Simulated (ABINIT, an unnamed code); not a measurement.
# A GW run on Cs2LiGaF6 (P-3m1) in ABINIT, with inputs changed

A base run on Cs2LiGaF6 (P-3m1), then changed inputs.

Main program and level: ABINIT 10.8.3; LDA and many-body steps on it, plane waves.

Report form: the programs' logs are mostly left out.

### Step 1. Set-up

It takes space group P-3m1 (No. 164, trigonal). The conventional cell has a = 6.249 Å, b = 6.249 Å, c = 5.086 Å, α = 90.00°, β = 90.00°, γ = 120.00°. Nearest to Cs lie 12 F at 3.14 to 3.33 Å. Nearest to Li lie 6 F at 2.01 Å. Nearest to Ga lie 6 F at 1.93 Å. Nearest to F lie 1 Ga at 1.93 Å and 1 Li at 2.01 Å and 4 Cs at 3.14 to 3.33 Å. Farther neighbours and most contacts between anions are not listed.

The cell and positions come from the Crystallography Open Database and are kept as given unless a step says otherwise. Spin-orbit coupling is left out unless a step names it.

### Step 2. Screening, 3×3×2 mesh, 151 bands, screening to 141.5 eV

This step: ABINIT 10.8.3; RPA screening on LDA, plane waves, norm-conserving pseudopotentials.

The RPA dielectric matrix is built and inverted for each q.

Input file run.abi:

```
acell 3*1.0 Angstrom
rprim 
  6.248999999972 0.000000000007 0.000000000000
  -3.124499999992 5.411792748221 0.000000000000
  0.000000000000 0.000000000000 5.086000000000
ntypat 4
znucl 55 3 31 9
natom 10
typat 1 1 2 3 4 4 4 4 4 4
xred 
  0.333333333333 0.666666666667 0.269900000000
  0.666666666667 0.333333333333 0.730100000000
  0.000000000000 0.000000000000 0.500000000000
  0.000000000000 0.000000000000 0.000000000000
  0.139000000000 0.278000000000 0.761800000000
  0.722000000000 0.861000000000 0.761800000000
  0.139000000000 0.861000000000 0.761800000000
  0.278000000000 0.139000000000 0.238200000000
  0.861000000000 0.722000000000 0.238200000000
  0.861000000000 0.139000000000 0.238200000000
pp_dirpath "pseudos"
pseudos "Cs.upf, Li.upf, Ga.upf, F.upf"
ecut 45
ngkpt 3 3 2
nshiftk 1
shiftk 0 0 0
kptopt 1
chksymbreak 0
istwfk *1
occopt 1
irdwfk 1
optdriver 3
nband 151
ecuteps 5.2
inclvkb 2
awtr 1
symchi 1
indata_prefix "in"
outdata_prefix "out"
tmpdata_prefix "tmp"
```

Launch:

```sh
> OMP_NUM_THREADS=1 mpirun -n 4 abinit run.abi > log
```

The job ended after 4.6 min (4 MPI ranks of Intel Xeon Platinum 8488C (Sapphire Rapids), shared host; peak memory 4.2 GiB; 18 min of CPU time).

Numbers from this step:

```yaml
eps_infinity_with_local_fields_on_this_mesh_along_the_program_s_q_direction: 2.19
the_same_without_local_fields: 2.462
plasma_frequency: 25.95 eV
plane_waves_in_the_screening_matrix: 645
```

Local fields lower ε∞ by 11 %. On a Γ-centred mesh this coarse the value itself is usually too large, while a short band sum pulls it down.

### Step 3. Base

The self-energy is evaluated for the states that the input lists, and the levels follow from it, in one-shot runs by the linearised quasiparticle equation.

This step: G0W0 on LDA, plane waves, norm-conserving pseudopotentials.

run.abi, as its differences from that of step 2:

```diff
@@ -31,8 +31,15 @@
 irdwfk 1
-optdriver 3
+optdriver 4
 nband 151
+gwcalctyp 0
+ecutsigx 45
+symsigma 1
+nkptgw 1
+kptgw 
+  0.0000000000 0.0000000000 0.0000000000
+bdgw 
+  40 44
 ecuteps 5.2
-inclvkb 2
-awtr 1
-symchi 1
+irdscr 1
+ppmodel 1
 indata_prefix "in"
```

The job ended after 25 s (4 MPI ranks; peak memory 2.5 GiB).

Numbers from this step:

```
G0W0 gap on the points computed              : 10.08 eV
starting gap on the mesh                     : 5.993 eV
k of the valence top                         : 0, 0, 0
k of the conduction bottom                   : 0, 0, 0
Z at the valence top                         : 0.795
Z at the conduction bottom                   : 0.876
least direct G0W0 gap on the computed points : 10.08 eV
```

The gap on the mesh goes from 5.99 eV to 10.08 eV, a correction of +4.08 eV.

### Step 4. Scissors in G

run.abi, as its differences from that of step 3:

```diff
@@ -44,2 +44,3 @@
 ppmodel 1
+mbpt_sciss 1.0 eV
 indata_prefix "in"
```

Run time: 25 s. Hardware: 4 MPI ranks; peak memory 2.5 GiB; 99 s of CPU time.

This step gave:

```
G0W0 gap on the points computed              : 10.17 eV
starting gap on the mesh                     : 5.993 eV
k of the valence top                         : 0, 0, 0
k of the conduction bottom                   : 0, 0, 0
Z at the valence top                         : 0.796
Z at the conduction bottom                   : 0.877
least direct G0W0 gap on the computed points : 10.17 eV
```

### Step 5. Unknown plasmon-pole model

run.abi, as its differences from that of step 4:

```diff
@@ -43,4 +43,3 @@
 irdscr 1
-ppmodel 1
-mbpt_sciss 1.0 eV
+ppmodel 7
 indata_prefix "in"
```

Wall time 4.7 s (4 MPI ranks); peak memory 0.59 GiB.

The run stopped with an error after 4.7 s.

The program's words: Wrong ppm%model: 7

The fault put into this input: unknown plasmon-pole model.

### Step 6. The runs together

Times are wall times on 4 MPI ranks of Intel Xeon Platinum 8488C (Sapphire Rapids), shared host, good to a factor of about two. A run's time includes the screening step that it read.

```
          run   mesh  bands  screening cutoff (eV)  DFT gap (eV)  gap on the mesh (eV)  direct (eV)  ε∞ used   time
         base  3×3×2    151                  141.5         5.993                10.076       10.076     2.19  5 min
scissors in G  3×3×2    151                  141.5         5.993                10.170       10.170     2.19  5 min
```

### Step 7. What came out

```json
{
 "base": "10.076 eV",
 "scissors in G": "10.170 eV",
 "known limits": "not at the basis limit; no spin-orbit coupling; coarse k mesh"
}
```

**Reading.** Scissors in G: +0.094 eV against base (keys changed: mbpt_sciss). Bands and cutoff are finite, so the gap is not at the basis limit. The miss can reach some tenths of an eV and take either sign; the mesh is an error of its own. In the G0W0 runs levels were corrected at 1 k point alone, so a gap called «on the mesh» is the least over those, and an edge elsewhere would be missed. The 3×3×2 mesh is coarse for this cell, which bears on the long-range parts of exchange and screening. The many-body steps are scalar-relativistic: spin-orbit coupling is not in them.

[Paths, hosts, dates, memory and timing lines, banners, echoed tables and standing remarks are left out of the program output.]

[Logs are printed without paths, hosts, clocks, repeated set-up lines and the standing remarks that a program may print on its own settings, such as how far it seeks lower states.]

[Runs of the session that timed out or met a known fault of the program may be left out.]

[Hosts, paths, dates, database ids (printed as entryN), source tags and the programs' standing remarks are cut or masked in the printed files.]

[G0W0 gaps are taken among the corrected bands and points alone; a level outside them can change the order at an edge.]

[Where the unnamed code stands beside ABINIT at settings called matched, ABINIT's density can come from a denser mesh and the files from another edition; pairs whose starting gaps differed by over 0.03 eV were left out, so agreement reads better than it is.]
